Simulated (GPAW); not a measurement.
# Cost against accuracy in the optics of KI

Settings are changed, step by step, from a base run on KI.

Calculated with GPAW 26.7.0; DFT, LDA, plane-wave PAW (GPAW data sets), scalar-relativistic, RPA, optical limit.

Report form: the programs' logs are mostly left out.

### Step 1. Starting point

Symmetry: Fm-3m, No. 225, cubic system. Conventional cell: a = 7.066 Å, b = 7.066 Å, c = 7.066 Å, α = 90.00°, β = 90.00°, γ = 90.00°. I has 6 K at 3.53 Å nearest. Nearest to K lie 6 I at 3.53 Å. Farther neighbours and most contacts between anions are not listed.

As a file:

```cif
data_structure
_symmetry_space_group_name_H-M 'Fm-3m'
_symmetry_Int_Tables_number 225
_cell_length_a 7.0655
_cell_length_b 7.0655
_cell_length_c 7.0655
_cell_angle_alpha 90.000
_cell_angle_beta 90.000
_cell_angle_gamma 90.000
_cell_volume 352.73
loop_
_atom_site_label
_atom_site_type_symbol
_atom_site_symmetry_multiplicity
_atom_site_Wyckoff_symbol
_atom_site_fract_x
_atom_site_fract_y
_atom_site_fract_z
_atom_site_occupancy
I1 I 4 b 0.50000 0.00000 0.00000 1
K1 K 4 a 0.00000 0.00000 0.00000 1
```

### Step 2. Ground state

First the ground state: is it a metal or has it a gap?

This step: DFT, LDA, plane-wave PAW (GPAW data sets), scalar-relativistic, ground state (GPAW 26.7.0).

Contents of gs.py:

```python
from ase import Atoms
from ase.dft.bandgap import bandgap
from gpaw import GPAW, PW, FermiDirac

atoms = Atoms(['I', 'K'],
              cell=[[0.000000000000, 3.532775000000, 3.532775000000],
                    [3.532775000000, 0.000000000000, 3.532775000000],
                    [3.532775000000, 3.532775000000, 0.000000000000]],
              scaled_positions=[[0.500000000000, 0.500000000000, 0.500000000000],
                                [0.000000000000, 0.000000000000, 0.000000000000]],
              pbc=[True, True, True])
atoms.calc = GPAW(mode=PW(400), xc='LDA', kpts={'size': (6, 6, 6), 'gamma': True},
                  occupations=FermiDirac(0.05), maxiter=150, txt='gs.txt')
print('energy (eV)', atoms.get_potential_energy())
print('Fermi level (eV)', atoms.calc.get_fermi_level())
print('valence electrons', atoms.calc.get_number_of_electrons())
print('gap (eV)', bandgap(atoms.calc, output=None)[0])
print('direct gap (eV)', bandgap(atoms.calc, direct=True, output=None)[0])
atoms.calc.write('gs.gpw')
```

Command:

```sh
OMP_NUM_THREADS=1 python gs.py
```

The job ended after 5.2 s (1 thread of Arm Neoverse V1, shared host; peak memory 0.14 GiB).

Numbers from this step:

- energy: -6.279 eV
- Fermi energy: 1.872 eV
- gap on the k-mesh: 3.615 eV
- direct gap on the mesh: 3.615 eV
- electrons: 16

There is a gap, 3.62 eV on this mesh (points off the mesh can give less), so no carriers' term is needed.

### Step 3. Bands for the response

At the fixed density, many empty bands are solved on the mesh of the response, since the spectrum sums over them.

This step: DFT, LDA, plane-wave PAW (GPAW data sets), scalar-relativistic, bands at fixed density (GPAW 26.7.0).

Contents of nscf.py:

```python
from ase.dft.bandgap import bandgap
from gpaw import GPAW, FermiDirac

calc = GPAW('gs.gpw').fixed_density(kpts={'size': (10, 10, 10), 'gamma': True}, nbands=56, convergence={'bands': 50},
                                    occupations=FermiDirac(0.001), txt='nscf.txt')
print('gap (eV)', bandgap(calc, output=None)[0])
print('direct gap (eV)', bandgap(calc, direct=True, output=None)[0])
print('top band over the Fermi level (eV)', min(calc.get_eigenvalues(kpt=k)[49] for k in range(len(calc.get_ibz_k_points()))) - calc.get_fermi_level())
calc.write('full.gpw', mode='all')
```

Command:

```sh
OMP_NUM_THREADS=1 python nscf.py
```

The job ended after 1.7 min (1 thread; peak memory 0.22 GiB).

### Step 4. Dielectric function, RPA

Transitions between filled and empty bands, summed over the zone, give the optical response, so mesh, band count and broadening shape it.

The induced potential is part of this response.

This step: DFT, LDA, plane-wave PAW (GPAW data sets), scalar-relativistic, RPA, optical limit (GPAW 26.7.0).

Contents of df.py:

```python
from gpaw.response.df import DielectricFunction

df = DielectricFunction('full.gpw', frequencies={'type': 'nonlinear', 'domega0': 0.03, 'omega2': 8},
                        ecut=80,
                        eta=0.2,
                        nbands=50,
                        txt='df.txt')
for direction in ['x']:
    df.get_dielectric_function(xc='RPA', direction=direction, filename=f'df_{direction}.csv')
```

Command:

```sh
OMP_NUM_THREADS=1 python df.py
```

Wall time 18 s (1 thread); peak memory 0.63 GiB.

This step gave:

- electronic dielectric constant ε∞, mean over x, y and z (by symmetry where fewer were run): 2.733
- main peak of Im epsilon, first axis: 5.951 eV
- centre of weight of the strongest loss peak in the window: 11.13 eV

The Im ε, E ∥ x has structure finer than the step of the table below, so its rows give means over 1 eV, whole bins alone (the curve runs from 0 to 19.9 eV). Peaks (eV: height): 6.0: 3.57, 7.8: 2.71, 9.3: 2.76, 14.3: 0.935.

Values under the direct gap are tails of Lorentzian lines. Table of Im ε, E ∥ x by photon energy; means over each step:

```
photon energy (eV)  Im ε, E ∥ x
                 1       0.0150
                 2       0.0373
                 3        0.101
                 4        0.549
                 5         1.49
                 6         3.24
                 7         2.26
                 8         2.49
                 9         2.57
                10         1.46
                11        0.819
                12        0.378
                13        0.633
                14        0.904
                15        0.636
                16        0.549
                17        0.585
                18        0.495
                19        0.574
```

### Step 5. Tetrahedron sum

Tetrahedron integration interpolates energies linearly between mesh points.

Changes to df.py since step 4:

```diff
@@ -6,2 +6,3 @@
                         nbands=50,
+                        integrationmode='tetrahedron integration',
                         txt='df.txt')
```

Command:

```sh
OMP_NUM_THREADS=1 python df.py
```

Wall time 1.5 s (1 thread); peak memory 0.14 GiB.

The run ended with an error.

The program's message: “ValueError: The ground state k-point grid does not include all vertices of the IBZ. Please use optimal_monkhorst_pack_grid(..., contains_ibz_vertices=True) from gpaw.bztools to generate your k-point g …”

### Step 6. Long-range kernel, α = 0.8 with scissors of 1.5 eV

A model kernel that shifts strength to the edge, as excitons do.

This step: DFT, LDA, plane-wave PAW (GPAW data sets), scalar-relativistic, linear-response TDDFT with the long-range kernel, α = 0.8, optical limit (GPAW 26.7.0).

Contents of df.py:

```python
from gpaw.response.df import DielectricFunction

df = DielectricFunction('full.gpw', frequencies={'type': 'nonlinear', 'domega0': 0.03, 'omega2': 8},
                        ecut=80,
                        eta=0.2,
                        nbands=50,
                        eshift=1.5,
                        txt='df.txt')
for direction in ['x']:
    df.get_dielectric_function(xc='LR0.8', direction=direction, filename=f'df_{direction}.csv')
```

Command:

```sh
OMP_NUM_THREADS=1 python df.py
```

The job ended after 18 s (1 thread; peak memory 0.63 GiB).

This step gave:

```
electronic dielectric constant ε∞, mean over x, y and z (by symmetry where fewer were run) : 2.650
main peak of Im epsilon, first axis                                                        : 7.238 eV
centre of weight of the strongest loss peak in the window                                  : 12.60 eV
```

The runs together. Table of Im ε by photon energy; read off at these points:

```
photon energy (eV)  base run  long-range kernel, α = 0.8 with scissors of 1.5 eV
              0.00         0                                                   0
              0.50   0.00705                                             0.00458
              1.00    0.0148                                             0.00941
              1.50    0.0240                                              0.0148
              2.00    0.0363                                              0.0212
              2.50    0.0548                                              0.0291
              3.00    0.0894                                              0.0397
              3.50     0.204                                              0.0549
              4.00     0.596                                              0.0794
              4.50     0.952                                               0.128
              5.00      1.40                                               0.295
              5.50      2.51                                               0.874
              6.00      3.56                                                1.44
              6.50      2.77                                                2.27
              7.00      2.15                                                3.94
              7.21      2.07                                                4.64
              7.50      2.47                                                4.25
              7.79      2.71                                                3.48
              8.00      2.57                                                2.89
              8.50      2.36                                                2.36
              9.00      2.54                                                2.81
              9.28      2.76                                                2.90
              9.50      2.39                                                2.63
             10.00      1.36                                                2.47
             10.50     0.930                                                2.49
             11.00     0.873                                                2.04
             11.50     0.487                                                1.13
             12.00     0.333                                               0.853
             12.50     0.437                                               0.788
             13.00     0.601                                               0.456
             13.50     0.894                                               0.332
             14.00     0.883                                               0.457
             14.31     0.935                                               0.559
             14.50     0.888                                               0.646
             15.00     0.583                                               0.943
             15.50     0.543                                               0.908
             16.00     0.552                                               0.860
             16.50     0.538                                               0.569
             17.00     0.608                                               0.541
             17.50     0.536                                               0.557
             18.00     0.499                                               0.547
             18.50     0.482                                               0.609
             19.00     0.599                                               0.533
             19.50     0.549                                               0.499
```

ε∞ goes from 2.73 to 2.65, the main peak goes from 5.95 to 7.24 eV and the centre of weight of the strongest loss peak goes from 11.1 to 12.6 eV, at about the same cost with the bands' step included (this step alone took 18 s, against 18 s). Kernel and scissors change together here, so their effects are mixed.

### Step 7. ALDA kernel

ALDA on top of RPA lets exchange and correlation respond too.

This step: DFT, LDA, plane-wave PAW (GPAW data sets), scalar-relativistic, linear-response TDDFT with the ALDA kernel, optical limit (GPAW 26.7.0).

Contents of df.py:

```python
from gpaw.response.df import DielectricFunction

df = DielectricFunction('full.gpw', frequencies={'type': 'nonlinear', 'domega0': 0.03, 'omega2': 8},
                        ecut=80,
                        eta=0.2,
                        nbands=50,
                        txt='df.txt')
for direction in ['x']:
    df.get_dielectric_function(xc='ALDA', direction=direction, filename=f'df_{direction}.csv')
```

Command:

```sh
OMP_NUM_THREADS=1 python df.py
```

Run time: 23 s. Hardware: 1 thread; peak memory 1.5 GiB.

Read-outs, printed or worked out from the files:

- electronic dielectric constant ε∞, mean over x, y and z (by symmetry where fewer were run): 2.957
- main peak of Im epsilon, first axis: 5.820 eV
- centre of weight of the strongest loss peak in the window: 10.91 eV

The runs together. The Im ε by photon energy; read off at these points:

```
photon energy (eV)  base run  ALDA kernel
              0.00         0            0
              0.50   0.00705      0.00851
              1.00    0.0148       0.0179
              1.50    0.0240       0.0291
              2.00    0.0363       0.0442
              2.50    0.0548       0.0671
              3.00    0.0894        0.110
              3.50     0.204        0.251
              4.00     0.596        0.742
              4.50     0.952         1.23
              5.00      1.40         1.93
              5.50      2.51         3.46
              5.82      3.48         4.35
              6.00      3.56         4.17
              6.50      2.77         2.90
              7.00      2.15         2.35
              7.50      2.47         3.00
              7.73      2.70         3.24
              7.79      2.71         3.23
              8.00      2.57         3.03
              8.50      2.36         3.03
              9.00      2.54         2.84
              9.28      2.76         2.50
              9.50      2.39         1.81
             10.00      1.36        0.937
             10.50     0.930        0.846
             11.00     0.873        0.779
             11.50     0.487        0.466
             12.00     0.333        0.365
             12.50     0.437        0.572
             13.00     0.601        0.821
             13.50     0.894         1.11
             14.00     0.883        0.944
             14.31     0.935        0.827
             14.50     0.888        0.682
             15.00     0.583        0.472
             15.50     0.543        0.510
             16.00     0.552        0.555
             16.50     0.538        0.562
             17.00     0.608        0.613
             17.50     0.536        0.551
             18.00     0.499        0.519
             18.50     0.482        0.514
             19.00     0.599        0.611
             19.50     0.549        0.500
```

ε∞ goes from 2.73 to 2.96, the main peak goes from 5.95 to 5.82 eV and the centre of weight of the strongest loss peak goes from 11.1 to 10.9 eV, at about the same cost with the bands' step included (this step alone took 23 s, against 18 s).

The most distinct maxima of the Im ε (base run) lie at 5.97, 7.79, 9.28 and 14.31 eV, the highest at 5.97 eV. 

### Step 8. Broadening, 0.3 eV

Only the lines' width or shape changes, not the transitions.

This step: DFT, LDA, plane-wave PAW (GPAW data sets), scalar-relativistic, RPA, optical limit (GPAW 26.7.0).

Contents of df.py:

```python
from gpaw.response.df import DielectricFunction

df = DielectricFunction('full.gpw', frequencies={'type': 'nonlinear', 'domega0': 0.03, 'omega2': 8},
                        ecut=80,
                        eta=0.3,
                        nbands=50,
                        txt='df.txt')
for direction in ['x']:
    df.get_dielectric_function(xc='RPA', direction=direction, filename=f'df_{direction}.csv')
```

Command:

```sh
OMP_NUM_THREADS=1 python df.py
```

The job ended after 18 s (1 thread; peak memory 0.63 GiB).

Numbers from this step:

- electronic dielectric constant ε∞, mean over x, y and z (by symmetry where fewer were run): 2.732
- main peak of Im epsilon, first axis: 5.979 eV
- centre of weight of the strongest loss peak in the window: 11.10 eV

The runs together. Table of Im ε by photon energy; read off at these points:

```
photon energy (eV)  base run  broadening, 0.3 eV
              0.00         0                   0
              0.50   0.00705              0.0105
              1.00    0.0148              0.0221
              1.50    0.0240              0.0359
              2.00    0.0363              0.0542
              2.50    0.0548              0.0815
              3.00    0.0894               0.131
              3.50     0.204               0.266
              4.00     0.596               0.596
              4.50     0.952               0.942
              5.00      1.40                1.44
              5.50      2.51                2.44
              6.00      3.56                3.23
              6.50      2.77                2.68
              7.00      2.15                2.18
              7.50      2.47                2.39
              7.79      2.71                2.55
              8.00      2.57                2.47
              8.50      2.36                2.33
              9.00      2.54                2.47
              9.28      2.76                2.51
              9.50      2.39                2.25
             10.00      1.36                1.41
             10.50     0.930               0.994
             11.00     0.873               0.869
             11.50     0.487               0.539
             12.00     0.333               0.401
             12.50     0.437               0.475
             13.00     0.601               0.624
             13.50     0.894               0.845
             14.00     0.883               0.868
             14.31     0.935               0.882
             14.50     0.888               0.837
             15.00     0.583               0.613
             15.50     0.543               0.558
             16.00     0.552               0.558
             16.50     0.538               0.556
             17.00     0.608               0.595
             17.50     0.536               0.542
             18.00     0.499               0.503
             18.50     0.482               0.497
             19.00     0.599               0.581
             19.50     0.549               0.545
```

ε∞ stays at 2.73, the main peak goes from 5.95 to 5.98 eV and the centre of weight of the strongest loss peak stays at 11.1 eV, at about the same cost with the bands' step included (this step alone took 18 s, against 18 s).

The most distinct maxima of the Im ε (base run) lie at 5.97, 7.79, 9.28 and 14.31 eV, the highest at 5.97 eV. 

### Step 9. The ladder

Missteps, static runs and runs along another axis are left out of this table.

Times include the step that made the bands; memory is that of the last step alone.

Times are for 1 thread of Arm Neoverse V1, shared host. The series side by side:

```
no.                                                 run  electronic dielectric constant ε∞, mean over x, y and z (by symmetry where fewer were run)  main peak of Im epsilon, first axis (eV)  centre of weight of the strongest loss peak in the window (eV)     time  memory (GiB)
  1                            dielectric function, RPA                                                                                       2.733                                     5.951                                                           11.13    2 min          0.63
  2  long-range kernel, α = 0.8 with scissors of 1.5 eV                                                                                       2.650                                     7.238                                                           12.60    2 min          0.63
  3                                         ALDA kernel                                                                                       2.957                                     5.820                                                           10.91  2.1 min           1.5
  4                                  broadening, 0.3 eV                                                                                       2.732                                     5.979                                                           11.10    2 min          0.63
```

### Step 10. Outcome

| Property | Result |
| --- | --- |
| electronic dielectric constant ε∞, mean over x, y and z (by symmetry where fewer were run) (RPA) | 2.73 |
| main peak of Im epsilon, first axis | 5.95 eV |
| centre of weight of the strongest loss peak in the window, first axis | 11.1 eV |

What this shows: ε∞ moves most in “ALDA kernel” (+8 %) and “long-range kernel, α = 0.8 with scissors of 1.5 eV” (-3 %). It changes by under 1 % in “broadening, 0.3 eV”. On the mesh the gap is 3.62 eV and the least direct gap 3.62 eV. Across the runs of step 9 the electronic dielectric constant ε∞, mean over x, y and z (by symmetry where fewer were run) runs from 2.65 (long-range kernel, α = 0.8 with scissors of 1.5 eV) to 2.96 (ALDA kernel). In the base spectrum excitons and phonon-assisted transitions are missing; LDA gaps are as a rule too small, which pulls the onset down and ε∞ up. Long-range and bootstrap kernels model the attraction of electron and hole only roughly. Spin-orbit coupling is left out although heavy atoms are present. The sum runs over mesh points, so small or evenly spaced maxima can still be ripples of the mesh. Besides steps told in other documents, this task had 1 step that the program refused or didn't finish; those not told in a step above aren't shown.

[Machine, clock and banner lines and Python warnings are left out of the logs.]

[Logs are printed without paths, hosts, clocks, repeated set-up lines and the standing remarks that a program may print on its own settings, such as how far it seeks lower states.]

[Hosts, paths, dates, database ids (printed as entryN), source tags and the programs' standing remarks are cut or masked in the printed files.]
